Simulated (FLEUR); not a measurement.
# Magnetic state of EuO from several starts, part 2 of 3

Aim: find out whether EuO carries moments, and which collinear order costs least.

FLEUR MaX-R8.1; PBE with U = 6 eV on Eu f; all-electron FLAPW, Dirac cores, scalar-relativistic bands.

So far, largest spin moment in the muffin-tin sphere (μB): step 2 (order 1, typed as ferro +) 6.95.

### 3. Order 2, typed as antiferro q=(0,1/2,1/2) +-

Reversing part of the moments tests the sign of the couplings between them.

The cell is doubled to 4 atoms to hold this order. The mesh is halved along the doubled vector, so that both cells sample the same points. The k list default-1 (kpts.xml, not shown) is a Γ-centred 8×4×8 mesh.

inp.xml

```
<?xml version="1.0" encoding="UTF-8" standalone="no"?>
<fleurInput fleurInputVersion="0.39">
   <comment>
      EuO
   </comment>
   <calculationSetup>
      <cutoffs Kmax="3.6" Gmax="10.8" GmaxXC="10.8" numbands="0"/>
      <scfLoop itmax="120" minDistance="0.0001" maxIterBroyd="15" imix="Anderson" alpha="0.05" precondParam="0.0" spinf="2.0" sdNocoIR="T"/>
      <coreElectrons ctail="T" frcor="F" kcrel="0" coretail_lmax="0"/>
      <xcFunctional name="pbe" relativisticCorrections="F"/>
      <magnetism jspins="2"/>
      <soc l_soc="F" theta="0.0" phi="0.0" spav="F"/>
      <expertModes spex="0" secvar="F"/>
      <geometryOptimization l_f="F" forcealpha="1.0" forcemix="BFGS" epsdisp="0.00001" epsforce="0.00001"/>
      <ldaU l_linMix="F" mixParam="0.05" spinf="1.0"/>
   </calculationSetup>
   <cell>
      <bzIntegration valenceElectrons="46.0" mode="hist" fermiSmearingEnergy="0.00183747">
         <kPointListSelection listName="default-1"/>
         <xi:include xmlns:xi="http://www.w3.org/2001/XInclude" href="kpts.xml"> </xi:include>
      </bzIntegration>
      <xi:include xmlns:xi="http://www.w3.org/2001/XInclude" href="sym.xml"> </xi:include>
      <bulkLattice scale="1.0">
         <bravaisMatrix>
            <row-1>    0.0000000000000000     4.8602811061649698     4.8602811061649698</row-1>
            <row-2>    9.7205622123299396     0.0000000000000000     9.7205622123299396</row-2>
            <row-3>    9.7205622123299396     4.8602811061649698     4.8602811061649698</row-3>
         </bravaisMatrix>
      </bulkLattice>
   </cell>
   <atomSpecies>
      <species name="Europium (7.000" element="Eu" atomicNumber="63">
         <mtSphere radius="2.8" gridPoints="925" logIncrement="0.014"/>
         <atomicCutoffs lmax="10" lnonsphr="8"/>
         <electronConfig flipSpins="F">
            <coreConfig>(1s1/2) (2s1/2) (2p1/2) (2p3/2) (3s1/2) (3p1/2) (3p3/2) (4s1/2) (3d3/2) (3d5/2) (4p1/2) (4p3/2) (4d3/2) (4d5/2)</coreConfig>
            <valenceConfig>(5s1/2) (5p1/2) (5p3/2) (6s1/2) (4f5/2) (4f7/2)</valenceConfig>
            <stateOccupation state="(4f5/2)" spinUp="3.0" spinDown="0.0"/>
            <stateOccupation state="(4f7/2)" spinUp="4.0" spinDown="0.0"/>
         </electronConfig>
         <energyParameters s="6" p="6" d="5" f="4"/>
         <ldaU l="3" U="6.0" J="0.0" l_amf="F"/>
         <lo type="SCLO" l="0" n="5" eDeriv="0"/>
         <lo type="SCLO" l="1" n="5" eDeriv="0"/>
      </species>
      <species name="Europium (-7.000" element="Eu" atomicNumber="63">
         <mtSphere radius="2.8" gridPoints="925" logIncrement="0.014"/>
         <atomicCutoffs lmax="10" lnonsphr="8"/>
         <electronConfig flipSpins="F">
            <coreConfig>(1s1/2) (2s1/2) (2p1/2) (2p3/2) (3s1/2) (3p1/2) (3p3/2) (4s1/2) (3d3/2) (3d5/2) (4p1/2) (4p3/2) (4d3/2) (4d5/2)</coreConfig>
            <valenceConfig>(5s1/2) (5p1/2) (5p3/2) (6s1/2) (4f5/2) (4f7/2)</valenceConfig>
            <stateOccupation state="(4f5/2)" spinUp="0.0" spinDown="3.0"/>
            <stateOccupation state="(4f7/2)" spinUp="0.0" spinDown="4.0"/>
         </electronConfig>
         <energyParameters s="6" p="6" d="5" f="4"/>
         <ldaU l="3" U="6.0" J="0.0" l_amf="F"/>
         <lo type="SCLO" l="0" n="5" eDeriv="0"/>
         <lo type="SCLO" l="1" n="5" eDeriv="0"/>
      </species>
      <species name="Oxygen (O)" element="O" atomicNumber="8">
         <mtSphere radius="1.71" gridPoints="565" logIncrement="0.019"/>
         <atomicCutoffs lmax="6" lnonsphr="4"/>
         <electronConfig flipSpins="F">
            <coreConfig>(1s1/2)</coreConfig>
            <valenceConfig>(2s1/2) (2p1/2) (2p3/2)</valenceConfig>
            <stateOccupation state="(2p1/2)" spinUp="0.666667" spinDown="0.666667"/>
            <stateOccupation state="(2p3/2)" spinUp="1.333333" spinDown="1.333333"/>
         </electronConfig>
         <energyParameters s="2" p="2" d="3" f="4"/>
      </species>
   </atomSpecies>
   <atomGroups>
      <atomGroup species="Europium (7.000">
         <relPos label="                   1">.0000000000 .0000000000 .0000000000</relPos>
         <force calculate="T" relaxXYZ="TTT"/>
      </atomGroup>
      <atomGroup species="Europium (-7.000">
         <relPos label="                   2">.0000000000 1.000/2.000 .0000000000</relPos>
         <force calculate="T" relaxXYZ="TTT"/>
      </atomGroup>
      <atomGroup species="Oxygen (O)">
         <relPos label="                   3">1.000/2.000 .0000000000 1.000/2.000</relPos>
         <force calculate="T" relaxXYZ="TTT"/>
      </atomGroup>
      <atomGroup species="Oxygen (O)">
         <relPos label="                   4">1.000/2.000 1.000/2.000 1.000/2.000</relPos>
         <force calculate="T" relaxXYZ="TTT"/>
      </atomGroup>
   </atomGroups>
   <output dos="F" band="F" slice="F">
      <bandDOS minEnergy="-.5*Htr" maxEnergy="0.5*Htr" sigma="0.015" storeEVData="T"/>
      <plotting iplot="0" polar="F">
         <plot TwoD="T" vec1="  1.0  0.0  0.0" vec2="  0.0  1.0  0.0" vec3="  0.0  0.0  1.0" zero="  0.0  0.0  0.0" file="plot"/>
      </plotting>
      <moessbauerParams electricFieldGradient="F" isomerShift="F" coreHyperfine="F" valenceHyperfine="F"/>
   </output>
</fleurInput>
```

crystal.txt

```
EuO
&input film=F cartesian=F /
0.00000000000  2.57195000000  2.57195000000
5.14390000000  0.00000000000  5.14390000000
5.14390000000  2.57195000000  2.57195000000
1.8897261246
1.0 1.0 1.0

4
63 0.00000000000  0.00000000000  0.00000000000 : 7.000
63 0.00000000000  0.50000000000  0.00000000000 : -7.000
8 0.50000000000  0.00000000000  0.50000000000
8 0.50000000000  0.50000000000  0.50000000000

&kpt div1=8 div2=4 div3=8 gamma=T /
```

The run is started by

```
> OMP_NUM_THREADS=1 inpgen -f crystal.txt > inpgen.log  # inp.xml is then edited as shown
> OMP_NUM_THREADS=1 mpirun -n 4 fleur_MPI > fleur.log
```

The program printed:

```text
[banner, memory and clock lines left out]
Welcome to FLEUR        (www.flapw.de)
      MaX-Release 8.1          (www.max-centre.eu)

 ========== k-point set info ==========
 Selected k-point list: default-1
 k-point list type: mesh
 0 x 0 x 0
 Number of k points: 80

 ------------Calculation Setup---------------------------
 Number of PE/node        :            4
 Number of OMP-threads    :            1
 k-points in parallel     :            4
 pe's per k-point         :            1
 No of k-point loops      :           20
 Eigenvalue solver        :       lapack
 Number of basis functions:          404
 Approximate size of matrices (H+S) per k-point:         0.002 GB
 Iteration:     1   Distance:      20.15069698 me/bohr^3
 Iteration:     2   Distance:      16.58213694 me/bohr^3
 Iteration:     3   Distance:       6.25906325 me/bohr^3
 Iteration:     4   Distance:       5.53493693 me/bohr^3
 Iteration:     5   Distance:       4.23337338 me/bohr^3
 Iteration:     6   Distance:       1.06007477 me/bohr^3
 Iteration:     7   Distance:       0.76169240 me/bohr^3
 Iteration:     8   Distance:       0.33376792 me/bohr^3
 Iteration:     9   Distance:       0.06222287 me/bohr^3
 Iteration:    10   Distance:       0.02899967 me/bohr^3
 Iteration:    11   Distance:       0.03220753 me/bohr^3
 Iteration:    12   Distance:       0.00763120 me/bohr^3
 Iteration:    13   Distance:       0.00738546 me/bohr^3
 Iteration:    14   Distance:       0.00189137 me/bohr^3
 Iteration:    15   Distance:       0.00042174 me/bohr^3
 Iteration:    16   Distance:       0.00034738 me/bohr^3
 Iteration:    17   Distance:       0.00010730 me/bohr^3
 Iteration:    18   Distance:       0.00004369 me/bohr^3

 ********************************************************************
 Run finished successfully
 Stop message:
   all done
 ********************************************************************

--- out.xml (last complete iteration) ---
<iteration numberForCurrentRun="   18" overallNumber="   18">
         [... left out ...]
         <bandgap value="0.7628321840" units="eV"/>
         <sumValenceSingleParticleEnergies value="-2.9944733165" units="Htr"/>
         <FermiEnergy value="0.3231713048" units="Htr"/>
         <valenceDensity>
            <mtCharges spin="1">
               <mtCharge atomType="1" total="11.1089440" s="1.0459690" p="2.9490625" d="0.2115652" f="6.8932465"/>
               <mtCharge atomType="2" total="4.1855805" s="1.0383061" p="2.9200173" d="0.1805358" f="0.0374622"/>
               <mtCharge atomType="3" total="2.7252836" s="0.8309761" p="1.8913522" d="0.0024392" f="0.0004268"/>
               <mtCharge atomType="4" total="2.6940752" s="0.8291147" p="1.8612721" d="0.0030584" f="0.0005241"/>
            </mtCharges>
            <mtCharges spin="2">
               <mtCharge atomType="1" total="4.1855805" s="1.0383061" p="2.9200173" d="0.1805358" f="0.0374622"/>
               <mtCharge atomType="2" total="11.1089440" s="1.0459690" p="2.9490625" d="0.2115652" f="6.8932465"/>
               <mtCharge atomType="3" total="2.6940752" s="0.8291147" p="1.8612721" d="0.0030584" f="0.0005241"/>
               <mtCharge atomType="4" total="2.7252836" s="0.8309761" p="1.8913522" d="0.0024392" f="0.0004268"/>
            </mtCharges>
            <spinDependentCharge spin="1" total="23.0000000" interstitial="2.2861167" mtSpheres="20.7138833"/>
            <spinDependentCharge spin="2" total="23.0000000" interstitial="2.2861167" mtSpheres="20.7138833"/>
            <totalCharge value="46.0000000000"/>
         </valenceDensity>
         [... left out ...]
         <magneticMomentsInMTSpheres units="muBohr">
            <globalMagMoment atomType="1" vec="0.00000   0.00000   6.92337"/>
            <localMagMoment atomType="1" vec="0.00000   0.00000   6.92337"/>
            <globalMagMoment atomType="2" vec="0.00000   0.00000  -6.92337"/>
            <localMagMoment atomType="2" vec="0.00000   0.00000  -6.92337"/>
            <globalMagMoment atomType="3" vec="0.00000   0.00000   0.03121"/>
            <localMagMoment atomType="3" vec="0.00000   0.00000   0.03121"/>
            <globalMagMoment atomType="4" vec="0.00000   0.00000  -0.03121"/>
            <localMagMoment atomType="4" vec="0.00000   0.00000  -0.03121"/>
         </magneticMomentsInMTSpheres>
         [... left out ...]
         <totalEnergy value="   -21855.6891255875" units="Htr">
            <sumOfEigenvalues value="   -13412.1939266952">
               <coreElectrons value="-13409.1994533787"/>
               <valenceElectrons value="-2.9944733165"/>
            </sumOfEigenvalues>
            <densityCoulombPotentialIntegral value="-36504.3497543680"/>
            <densityEffectivePotentialIntegral value="-37163.6650618670"/>
            <chargeDenXCDenIntegral value="-504.7210229447"/>
            <FockExchangeEnergyValence value="0.0000000000"/>
            <FockExchangeEnergyCore value="0.0000000000"/>
         [... left out ...]
            <dftUCorrection value="-1.4968478904"/>
            <tkbTimesEntropy value="0.0000002669"/>
            <freeEnergy value="-21855.6891258544"/>
            <extrapolationTo0K value="-21855.6891257209"/>
         </totalEnergy>
         [... left out ...]
         <ldaUDensityMatrixConvergence>
            <distance spin="1" distance="0.000001"/>
            <distance spin="2" distance="0.000001"/>
         </ldaUDensityMatrixConvergence>
         <densityConvergence units="me/bohr^3">
            <chargeDensity spin="1" distance="0.0000265682"/>
            <chargeDensity spin="2" distance="0.0000265683"/>
            <overallChargeDensity distance="0.0000436869"/>
            <spinDensity distance="0.0000302480"/>
         </densityConvergence>
      </iteration>
```

The job ended after 73 s (4 MPI ranks of Arm Neoverse V1, shared host; peak memory 0.43 GiB; 4.9 min of CPU time).

Spin moment in the muffin-tin sphere by atom:

```tsv
atom	spin moment in the muffin-tin sphere (μB)
Eu1	6.92
Eu2	-6.92
O3	0.03
O4	-0.03
```

This step gave:

| Property | Result |
| --- | --- |
| free energy | -594723.5985 eV |
| program's band gap on this mesh (in a metal only a level spacing) | 0.7628 eV |
| magnetization | 0 μB |
| final state | antiferromagnetic |

It lies 21.9 meV a seeded atom over the first start, and its largest moment is 6.92 μB against 6.95 μB.

### 4. Order 3, typed as antiferro q=(0,0,1/2) +-

Reversing part of the moments tests the sign of the couplings between them.

The cell is doubled to 4 atoms to hold this order. The mesh is halved along the doubled vector, so that both cells sample the same points. The k list default-1 (kpts.xml, not shown) is a Γ-centred 8×8×4 mesh.

Edit inp.xml of step 3 so:

```diff
@@ -25,4 +25,4 @@
             <row-1>    0.0000000000000000     4.8602811061649698     4.8602811061649698</row-1>
-            <row-2>    9.7205622123299396     0.0000000000000000     9.7205622123299396</row-2>
-            <row-3>    9.7205622123299396     4.8602811061649698     4.8602811061649698</row-3>
+            <row-2>    4.8602811061649698     0.0000000000000000     4.8602811061649698</row-2>
+            <row-3>    9.7205622123299396     9.7205622123299396     0.0000000000000000</row-3>
          </bravaisMatrix>
@@ -77,3 +77,3 @@
       <atomGroup species="Europium (-7.000">
-         <relPos label="                   2">.0000000000 1.000/2.000 .0000000000</relPos>
+         <relPos label="                   2">.0000000000 .0000000000 1.000/2.000</relPos>
          <force calculate="T" relaxXYZ="TTT"/>
@@ -81,7 +81,4 @@
       <atomGroup species="Oxygen (O)">
-         <relPos label="                   3">1.000/2.000 .0000000000 1.000/2.000</relPos>
-         <force calculate="T" relaxXYZ="TTT"/>
-      </atomGroup>
-      <atomGroup species="Oxygen (O)">
-         <relPos label="                   4">1.000/2.000 1.000/2.000 1.000/2.000</relPos>
+         <relPos label="                   3">1.000/2.000 1.000/2.000 1.000/4.000</relPos>
+         <relPos label="                   4">1.000/2.000 1.000/2.000 -1.000/4.000</relPos>
          <force calculate="T" relaxXYZ="TTT"/>
```

crystal.txt

```
EuO
&input film=F cartesian=F /
0.00000000000  2.57195000000  2.57195000000
2.57195000000  0.00000000000  2.57195000000
5.14390000000  5.14390000000  0.00000000000
1.8897261246
1.0 1.0 1.0

4
63 0.00000000000  0.00000000000  0.00000000000 : 7.000
63 0.00000000000  0.00000000000  0.50000000000 : -7.000
8 0.50000000000  0.50000000000  0.25000000000
8 0.50000000000  0.50000000000  0.75000000000

&kpt div1=8 div2=8 div3=4 gamma=T /
```

The program printed:

```text
[banner, memory and clock lines left out]
Welcome to FLEUR        (www.flapw.de)
      MaX-Release 8.1          (www.max-centre.eu)

 ========== k-point set info ==========
 Selected k-point list: default-1
 k-point list type: mesh
 0 x 0 x 0
 Number of k points: 80

 [... set-up left out ...]
 Iteration:     1   Distance:      20.15479721 me/bohr^3
 Iteration:     2   Distance:      16.58298406 me/bohr^3
 Iteration:     3   Distance:       6.25870572 me/bohr^3
 Iteration:     4   Distance:       5.53748523 me/bohr^3
 Iteration:     5   Distance:       4.19458732 me/bohr^3
[...]
[... left out ...]
            <freeEnergy value="-21855.6893421665"/>
            <extrapolationTo0K value="-21855.6893421665"/>
         </totalEnergy>
         [... left out ...]
         <ldaUDensityMatrixConvergence>
            <distance spin="1" distance="0.000004"/>
            <distance spin="2" distance="0.000004"/>
         </ldaUDensityMatrixConvergence>
         <densityConvergence units="me/bohr^3">
            <chargeDensity spin="1" distance="0.0000496194"/>
            <chargeDensity spin="2" distance="0.0000496194"/>
            <overallChargeDensity distance="0.0000929510"/>
            <spinDensity distance="0.0000347631"/>
         </densityConvergence>
      </iteration>
```

It took 62 s on 4 MPI ranks; peak memory 0.4 GiB; 4.1 min of CPU time.

Spin moment in the muffin-tin sphere by atom:

```tsv
atom	spin moment in the muffin-tin sphere (μB)
Eu1	6.93
Eu2	-6.93
O3	0.00
O4	0.00
```

Read from the output:

```
free energy                                                       : -594723.6044 eV
program's band gap on this mesh (in a metal only a level spacing) : 0.9188 eV
magnetization                                                     : 0 μB
final state                                                       : antiferromagnetic
```

It lies 18.9 meV a seeded atom over the first start, and its largest moment is 6.93 μB against 6.95 μB.

(Part 2 of 3 ends here.)

[Logs and program files are shortened in this print: banners, set-up blocks, solver, clock and traceback lines can be left out without a mark of their own.]

[Logs are printed without paths, hosts, clocks, repeated set-up lines and the standing remarks that a program may print on its own settings, such as how far it seeks lower states.]

[Hosts, paths, dates, database ids (printed as entryN), source tags and the programs' standing remarks are cut or masked in the printed files.]

[Where a cell is said to come from a database of computed structures, the database is the Materials Project.]
